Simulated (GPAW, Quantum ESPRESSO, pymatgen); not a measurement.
# ZrV2: is the PBEsol cell converged?, part 2 of 2

The experiment: a structure determination of ZrV2 (Physics of Metals and Metallography 46 52 1978; from the Crystallography Open Database) gives coordinates of symmetry Fd-3m and, in the standard setting, a = 7.4300 Å; the temperature isn't stated. Of 3 other database entries left by a screen for date, conditions and known doubts (one for each paper, copies merged, outliers from papers on other subjects dropped), 3 agree within 0.3 % on the edges; their volumes differ by -0.4 to +0.8 %. The edges are given to two decimals, so volume errors under about 0.2 % aren't resolved. The runs start from another database entry of the same phase, one of these (a = 7.4500 Å). The calculations give a static lattice, without the thermal and zero-point expansion that the measured cell holds, so a cell somewhat smaller than measured can be the better one. Before PBEsol is judged against this, how far do numerical settings move its result?

Plane-wave DFT relaxations.

So far. Step 2 (PBEsol, the base run (Quantum ESPRESSO, GBRV 1.5 …): PBEsol: volume error -6.9 %. Step 3 (PBEsol, k-mesh 4×4×4): PBEsol, k-mesh 4×4×4: volume error -6.7 %, against -6.9 % for PBEsol; the edges move by 0.06 % at most.

## 4. PBEsol, cutoff 735 eV

Level of this step: DFT, PBEsol, plane waves, GBRV 1.5 ultrasoft potentials, scalar-relativistic, ferromagnetic start, cell and ions relaxed at zero pressure, no thermal or zero-point expansion (Quantum ESPRESSO).

This run takes the base input with another plane-wave cutoff, for wavefunctions and density alike. Stress converges more slowly with the basis than energy does, so cells feel a low cutoff first.

File pw.in:

```
&control
  calculation = 'vc-relax'
  pseudo_dir = './'
  outdir = './tmp'
  disk_io = 'none'
  tstress = .true.
  tprnfor = .true.
  forc_conv_thr = 3.89e-04
  etot_conv_thr = 1.0e-4
  nstep = 60
/
&system
  ibrav = 0
  nat = 6
  ntyp = 2
  ecutwfc = 54
  ecutrho = 324
  occupations = 'smearing'
  smearing = 'fd'
  degauss = 0.00367
  nspin = 2
  starting_magnetization(2) = 0.40
/
&electrons
  conv_thr = 3.0e-08
  mixing_beta = 0.4
  electron_maxstep = 120
/
&ions
/
&cell
  press_conv_thr = 0.15
/
ATOMIC_SPECIES
  Zr 91.224 zr_pbesol_v1.uspp.F.UPF
  V 50.941 v_pbesol_v1.4.uspp.F.UPF
CELL_PARAMETERS angstrom
  0.00000000 3.72500000 3.72500000
  3.72500000 0.00000000 3.72500000
  3.72500000 3.72500000 0.00000000
ATOMIC_POSITIONS crystal
  Zr 0.00000000 0.00000000 0.00000000
  Zr 0.25000000 0.25000000 0.25000000
  V 0.62500000 0.62500000 0.62500000
  V 0.12500000 0.62500000 0.62500000
  V 0.62500000 0.62500000 0.12500000
  V 0.62500000 0.12500000 0.62500000
K_POINTS automatic
  8 8 8 0 0 0
```

The run is started by

```bash
$ OMP_NUM_THREADS=1 mpirun -n 8 pw.x -nk 8 -in pw.in > pw.x.log
```

Log:

```text
[banner, memory and clock lines left out]
Program PWSCF v.7.5 starts

          URL

     Message from routine setup:
     using ibrav=0 with symmetry is DISCOURAGED, use correct ibrav instead

     G-vector sticks info

     bravais-lattice index     =            0
     lattice parameter (alat)  =       9.9550  a.u.
     unit-cell volume          =     697.5983 (a.u.)^3
     number of atoms/cell      =            6
[...]
Computing stress (Cartesian axis) and pressure

     negative rho (up, down):  6.293E-02 6.293E-02
          total   stress  (Ry/bohr**3)                   (kbar)     P=        0.10
[...]
0.00000000   0.00000068   0.00000000            0.00        0.10        0.00
   0.00000000   0.00000000   0.00000068            0.00        0.00        0.10

     Message from routine punch:
     Nothing written, as per user request (disk_io='none')

     [... timings left out ...]
[key lines of the parts left out:]
!    total energy              =    -778.17483636 Ry
total magnetization       =     0.00 Bohr mag/cell
the Fermi energy is    15.9285 ev
convergence has been achieved in  16 iterations
```

Wall time 4.3 min (8 MPI ranks of Arm Neoverse V2, shared host); peak memory 1.4 GiB; 35 min of CPU time.

Conventional cell: a = 7.2558 Å (-2.34 %); volume 15.916 Å³ an atom; the starting moments died out.

PBEsol, cutoff 735 eV: volume error -6.9 %, against -6.9 % for PBEsol; the edges move by 0.00 % at most.

## 5. PBEsol, k-mesh 6×6×6

This run takes the base input with another k-mesh, to see whether the cell has converged in Brillouin-zone sampling.

Changes to pw.in since step 4:

```diff
@@ -15,4 +15,4 @@
   ntyp = 2
-  ecutwfc = 54
-  ecutrho = 324
+  ecutwfc = 40
+  ecutrho = 240
   occupations = 'smearing'
@@ -48,2 +48,2 @@
 K_POINTS automatic
-  8 8 8 0 0 0
+  6 6 6 0 0 0
```

Log:

```text
[banner, memory and clock lines left out]
Program PWSCF v.7.5 starts

          URL

     Message from routine setup:
     using ibrav=0 with symmetry is DISCOURAGED, use correct ibrav instead

     G-vector sticks info

     bravais-lattice index     =            0
     lattice parameter (alat)  =       9.9550  a.u.
     unit-cell volume          =     697.5983 (a.u.)^3
     number of atoms/cell      =            6
[...]
Computing stress (Cartesian axis) and pressure

     negative rho (up, down):  6.498E-02 6.498E-02
          total   stress  (Ry/bohr**3)                   (kbar)     P=        0.07
[...]
0.00000000   0.00000047  -0.00000000            0.00        0.07       -0.00
   0.00000000   0.00000000   0.00000047            0.00        0.00        0.07

     Message from routine punch:
     Nothing written, as per user request (disk_io='none')

     [... timings left out ...]
[key lines of the parts left out:]
!    total energy              =    -778.17357224 Ry
total magnetization       =     0.00 Bohr mag/cell
the Fermi energy is    15.9148 ev
convergence has been achieved in  16 iterations
```

Run time: 1.9 min. Hardware: 8 MPI ranks; peak memory 1.1 GiB.

Conventional cell: a = 7.2567 Å (-2.33 %); volume 15.922 Å³ an atom; the starting moments died out.

PBEsol, k-mesh 6×6×6: volume error -6.8 %, against -6.9 % for PBEsol; the edges move by 0.01 % at most.

## 6. PBEsol, k-mesh 10×10×10

This run takes the base input with another k-mesh, to see whether the cell has converged in Brillouin-zone sampling.

Changes to pw.in since step 5:

```diff
@@ -48,2 +48,2 @@
 K_POINTS automatic
-  6 6 6 0 0 0
+  10 10 10 0 0 0
```

Log:

```text
[banner, memory and clock lines left out]
Program PWSCF v.7.5 starts

          URL

     Message from routine setup:
     using ibrav=0 with symmetry is DISCOURAGED, use correct ibrav instead

     G-vector sticks info

     bravais-lattice index     =            0
     lattice parameter (alat)  =       9.9550  a.u.
     unit-cell volume          =     697.5983 (a.u.)^3
     number of atoms/cell      =            6
[...]
Computing stress (Cartesian axis) and pressure

     negative rho (up, down):  6.498E-02 6.498E-02
          total   stress  (Ry/bohr**3)                   (kbar)     P=        0.01
[...]
-0.00000000   0.00000007   0.00000000           -0.00        0.01        0.00
   0.00000000   0.00000000   0.00000007            0.00        0.00        0.01

     Message from routine punch:
     Nothing written, as per user request (disk_io='none')

     [... timings left out ...]
[key lines of the parts left out:]
!    total energy              =    -778.17450597 Ry
total magnetization       =    -0.00 Bohr mag/cell
the Fermi energy is    15.9335 ev
convergence has been achieved in  17 iterations
```

Run time: 4.6 min. Hardware: 8 MPI ranks; peak memory 1.1 GiB.

Conventional cell: a = 7.2551 Å (-2.35 %); volume 15.912 Å³ an atom; the starting moments died out.

PBEsol, k-mesh 10×10×10: volume error -6.9 %, against -6.9 % for PBEsol; the edges move by 0.01 % at most.

## 7. All runs together

| run | Δa (%) | ΔV (%) | wall time |
| --- | --- | --- | --- |
| PBEsol | -2.34 | -6.9 | 3.8 min |
| PBEsol, k-mesh 4×4×4 | -2.28 | -6.7 | 71 s |
| PBEsol, cutoff 735 eV | -2.34 | -6.9 | 4.3 min |
| PBEsol, k-mesh 6×6×6 | -2.33 | -6.8 | 1.9 min |
| PBEsol, k-mesh 10×10×10 | -2.35 | -6.9 | 4.6 min |

Quantum ESPRESSO times are on 8 MPI ranks of Arm Neoverse V2, shared host.

## 8. What came out

- measured volume: 17.091 Å³ an atom
- PBEsol, base settings: 15.917 Å³ an atom (-6.9 %)
- range over the runs of the table: -6.9 to -6.7 %

In words: Among the runs of the table, settings move the PBEsol volume by 0.2 points at most (PBEsol, k-mesh 4×4×4) and single edges by 0.06 %, against a volume error of -6.9 % in the base run. A denser mesh and a higher cutoff move no edge by more than 0.02 %. Thermal and zero-point motion add to the measured volume, from a few tenths of a percent in stiff or open networks to a few percent in soft salts, soft metals and crystals of the lightest elements. A static lattice lacks it, so the fair target lies below the measured volume, by an amount that wasn't calculated. The other entries differ from the reference by up to 0.8 % in volume. The series held 11 more runs that this account leaves out, of which 1 used unsound settings on purpose and 1 other didn't finish. Their results may lie outside the ranges given here.

[Logs are printed without paths, hosts, clocks, repeated set-up lines and the standing remarks that a program may print on its own settings, such as how far it seeks lower states.]

[Hosts, paths, dates, database ids (printed as entryN), source tags and the programs' standing remarks are cut or masked in the printed files.]

[Quantum ESPRESSO's closing line is left out.]
